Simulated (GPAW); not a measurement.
Records of electronic-structure calculations. Some values are withheld and marked by numbers in brackets.

```
Angle-resolved view of monolayer T-HfS2, strain +3 %
1.0
     3.74885    0.00000    0.00000
    -1.87443    3.24660    0.00000
     0.00000    0.00000   17.85881
S Hf
2 1
Direct
  0.33333 0.66667 0.57697
  0.66667 0.33333 0.42303
  0.00000 0.00000 0.50000
# method: DFT, PBEsol, PAW datasets of GPAW, plane waves, scalar-relativistic
# program: GPAW 26.7.0
# settings of one run: cutoff 420 eV, 12×12×1 k-mesh, Fermi-Dirac occupations, smearing width 0.02 eV, gpaw pw, DOS method Gaussian, spectral half width 0.15 eV, supercell matrix ([1, 0, 0], [0, 1, 0], [0, 0, 1]), weights of the smooth orbitals' Fourier coefficients, renormalised
# cost: 2 runs, 3.4 min in all on 2 MPI ranks of Intel Xeon at 2.80GHz (Skylake/Cascade Lake), shared host (the runs of this entry)
# notes: Spin–orbit coupling is left out, which matters for the heavy atoms here. The affinity uses the Kohn–Sham gap, which is too small, so the true affinity is lower and the true ionisation potential usually higher.
# ionisation potential: 6.60 eV
# electron affinity (Kohn–Sham): [1]
```

Q: Give the missing entries.

[1] electron affinity (Kohn–Sham) (HfS2): 5.00 eV. The valence top of monolayer T-HfS2, strain +3 % lies 6.60 eV below the vacuum and the lowest empty level 5.00 eV.

[Logs are printed without paths, hosts, clocks, repeated set-up lines and the standing remarks that a program may print on its own settings, such as how far it seeks lower states.]

[Hosts, paths, dates, database ids (printed as entryN), source tags and the programs' standing remarks are cut or masked in the printed files.]

[Maps of the electrostatic potential energy from the unnamed code leave out the sawtooth potential of an applied field or a dipole correction, so their vacuum need not be flat; work functions include it.]
